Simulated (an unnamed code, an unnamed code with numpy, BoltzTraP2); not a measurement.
# How the level of theory moves the band edges of Ga2O3, part 2 of 2

Which level of theory is worth its cost for the band edges of Ga2O3?

unnamed code; DFT PBEsol, scalar-relativistic, plane waves, PAW (the session's first sound run).

So far, gap on the ground-state mesh (eV): step 2 (run at the given cell, PBEsol) 2.31; step 8 (self-consistent run, r2SCAN) 3.06; step 9 (curvature at the band edges, r2SCAN) 3.06; step 10 (self-consistent run, PBE) 2.40; step 11 (effective masses, PBE) 2.40.

## 12. Ground state, LDA

The same cell under LDA, so that only the level of theory changes.

This step: DFT LDA, scalar-relativistic, plane waves, PAW (unnamed code).

File input.yaml:

```yaml
crystal:
  lattice:
    - [6.107, -1.51855, 0.0]
    - [6.107, 1.51855, 0.0]
    - [-1.385989, 0.0, 5.630009]
  atoms:
    - { symbol: Ga, position: [0.0910826323, 0.0910826323, 0.795580309] }
    - { symbol: Ga, position: [0.9089173677, 0.9089173677, 0.204419691] }
    - { symbol: Ga, position: [0.6588755172, 0.6588755172, 0.3142034553] }
    - { symbol: Ga, position: [0.3411244828, 0.3411244828, 0.6857965447] }
    - { symbol: O, position: [0.1666836196, 0.1666836196, 0.1096435699] }
    - { symbol: O, position: [0.8333163804, 0.8333163804, 0.8903564301] }
    - { symbol: O, position: [0.1728286643, 0.1728286643, 0.5616547945] }
    - { symbol: O, position: [0.8271713357, 0.8271713357, 0.4383452055] }
    - { symbol: O, position: [0.4962133323, 0.4962133323, 0.2550998777] }
    - { symbol: O, position: [0.5037866677, 0.5037866677, 0.7449001223] }
kpoints:
  mp_grid: { grid: [10, 10, 6] }
hamiltonian:
  xc: lda
scf:
  occupations: { method: gaussian, width: 0.01 }
output:
  forces: true
  stress: true
  eigenvalues: true
  populations: true
```

The run is started by

```bash
dft run input.yaml --threads 4 --pin off --max-ram 16384MiB --backend cpu --events-out ev --progress --plain --runs-dir out
```

Elapsed: 19 s, on 4 threads of Arm Neoverse V1, shared host; peak memory 0.89 GiB.

This step gave:

```yaml
free_energy: -18163.8692 eV
pressure: -4.614 GPa
energy_per_atom: -1816.3869 eV
gap_on_the_ground_state_mesh: 2.296 eV
direct_gap_on_the_ground_state_mesh: 2.324 eV
```

Against step 10 (now LDA), the gap on the ground-state mesh goes from 2.40 to 2.30 eV.

## 13. Curvature at the band edges, LDA

Against step 11, at the same geometry, the functional changes.

Changes to input.yaml since step 12:

```diff
@@ -22,6 +22,21 @@
   occupations: { method: gaussian, width: 0.01 }
+  n_extra_bands: 16
 output:
-  forces: true
-  stress: true
   eigenvalues: true
-  populations: true
+  eigenstates:
+    kpoints:
+      - [0.0, 0.0, 0.0]
+      - [0.007775674, 0.007775674, -0.001764696]
+      - [-0.001933478, 0.001933478, 0.0]
+      - [0.0, 0.0, 0.00716835]
+      - [0.004131056, 0.006865407, -0.001247829]
+      - [0.006865407, 0.004131056, -0.001247829]
+      - [0.005498232, 0.005498232, 0.00382096]
+      - [0.005498232, 0.005498232, -0.006316617]
+      [... 151 more points cut here ...]
+checkpoint:
+  read: start.run
+  write: ck
+  compress: false
+  write_wavefunctions: false
+  write_every: 100000
```

It took 20 s on 4 threads; peak memory 0.95 GiB; 80 s of CPU time.

This step gave:

| Item | Value |
| --- | --- |
| gap | 2.292 eV |
| least direct gap at the extrema | 2.324 eV |

Principal masses from central differences at 0.008 and 0.03 1/Å; none where several bands meet, where no mass tensor could be fitted or where the gap at the point is too small for a parabola. Band extrema:

```csv
band,point,k1,k2,k3,valleys in the zone,degeneracy,E - E_VBM (eV),direct gap there (eV),m1 (m_e),m2 (m_e),m3 (m_e),DOS mass of one valley (m_e),conductivity mass (m_e),non-parabolicity (1/eV)
conduction,Γ,0,0,0,1,1,2.292,2.324,0.227,0.236,0.248,0.237,0.237,-
valence,"(-0.55,-0.45,0.5)",0.4493,-0.4479,0.4987,2,1,0,5.355,3,3.14,4.15,3.4,3.36,-
valence,Γ,0,0,0,1,1,-0.0317,2.324,-,-,-,-,-,-
```

The gap goes from 2.30 eV at the first level to 2.29 eV.

## 14. The levels side by side

This step: a comparison of the levels above (unnamed code with numpy post-processing).

Conductivity masses. Electrons: from the curvature at the edge. Holes: from the curvature at the edge. CPU times add up the ground-state, band and mass runs of each level on shared hosts; where the first level's ground state is a relaxation, they do not compare like with like.

```csv
level,gap (eV),VBM,CBM,electron conductivity mass (mₑ),hole conductivity mass (mₑ),CPU (s)
"PBEsol, PAW",2.303,"k = (-0.55, -0.45, 0.5)",Γ,0.233,3.36,748
"PBE, spin-orbit coupling, PAW",2.402,"k = (-0.55, -0.45, 0.5)",Γ,0.24,3.4,5013
"BLYP, PAW",2.498,"k = (-0.55, -0.45, 0.5)",Γ,0.249,3.46,375
"r2SCAN, PAW",3.057,"k = (-0.55, -0.45, 0.5)",Γ,0.259,3.28,790
"PBE, PAW",2.401,"k = (-0.55, -0.45, 0.5)",Γ,0.24,3.4,363
"LDA, PAW",2.292,"k = (-0.55, -0.45, 0.5)",Γ,0.237,3.36,366
```

## 15. Summary of results

- PBEsol, PAW: gap 2.30 eV, k = (-0.55, -0.45, 0.5) to Γ, electron conductivity mass 0.233 mₑ
- PBE, spin-orbit coupling, PAW: gap 2.40 eV, k = (-0.55, -0.45, 0.5) to Γ, electron conductivity mass 0.24 mₑ
- BLYP, PAW: gap 2.50 eV, k = (-0.55, -0.45, 0.5) to Γ, electron conductivity mass 0.249 mₑ
- r2SCAN, PAW: gap 3.06 eV, k = (-0.55, -0.45, 0.5) to Γ, electron conductivity mass 0.259 mₑ
- PBE, PAW: gap 2.40 eV, k = (-0.55, -0.45, 0.5) to Γ, electron conductivity mass 0.24 mₑ
- LDA, PAW: gap 2.29 eV, k = (-0.55, -0.45, 0.5) to Γ, electron conductivity mass 0.237 mₑ

In words: The electron mass moves less than the gap (0.23 to 0.26 mₑ), so the choice among these levels matters little for it. At the common cell the levels leave pressures from -4.6 to 14.0 GPa; each relaxed on its own would give another gap. Spin–orbit coupling changes the gap by 0.00 eV. The widest gap comes from a level without spin–orbit coupling, which acts on the edges that have heavy-atom p or d character. Every level here is semilocal, and such functionals tend to give gaps that are too small, so their spread is no measure of the error. All levels share one cell, so the differences come from the level of theory, with the cutoffs and files that go with it.

Computed beside measured:

```
                                       quantity  measured           PBEsol   PBE spin-orbit             BLYP           r2SCAN              PBE              LDA
                     band gap (direct gap) (eV)       4.6  2.33 (-2.27 eV)  2.43 (-2.17 eV)  2.53 (-2.07 eV)  3.09 (-1.51 eV)  2.43 (-2.17 eV)  2.32 (-2.28 eV)
effective mass (band mass at the minimum) (m_e)      0.28   0.23 (-16.8 %)                -                -                -                -                -
```

Cost of the run behind each value, in core time: PBEsol 93 s, PBE spin-orbit 20 min, BLYP 82 s, r2SCAN 2.8 min, PBE 82 s, LDA 81 s.

Measured values from pmc:11328124 (2024) and arxiv:1908.09569 (2019).

Verdict: For the band gap, of the levels listed nearest comes r2SCAN (-1.51 eV, a clear miss) and farthest LDA (-2.28 eV, a clear miss). Local and semilocal functionals usually give gaps below the measured ones. An optical gap can lie under the band gap by the exciton's binding. Zero-point and thermal motion shift the measured gap. The effective mass is off by -16.8 %: fair agreement.

[Launcher and loader lines and one remark on files are left out of these logs.]

[Logs are printed without paths, hosts, clocks, repeated set-up lines and the standing remarks that a program may print on its own settings, such as how far it seeks lower states.]

[Hosts, paths, dates, database ids (printed as entryN), source tags and the programs' standing remarks are cut or masked in the printed files.]
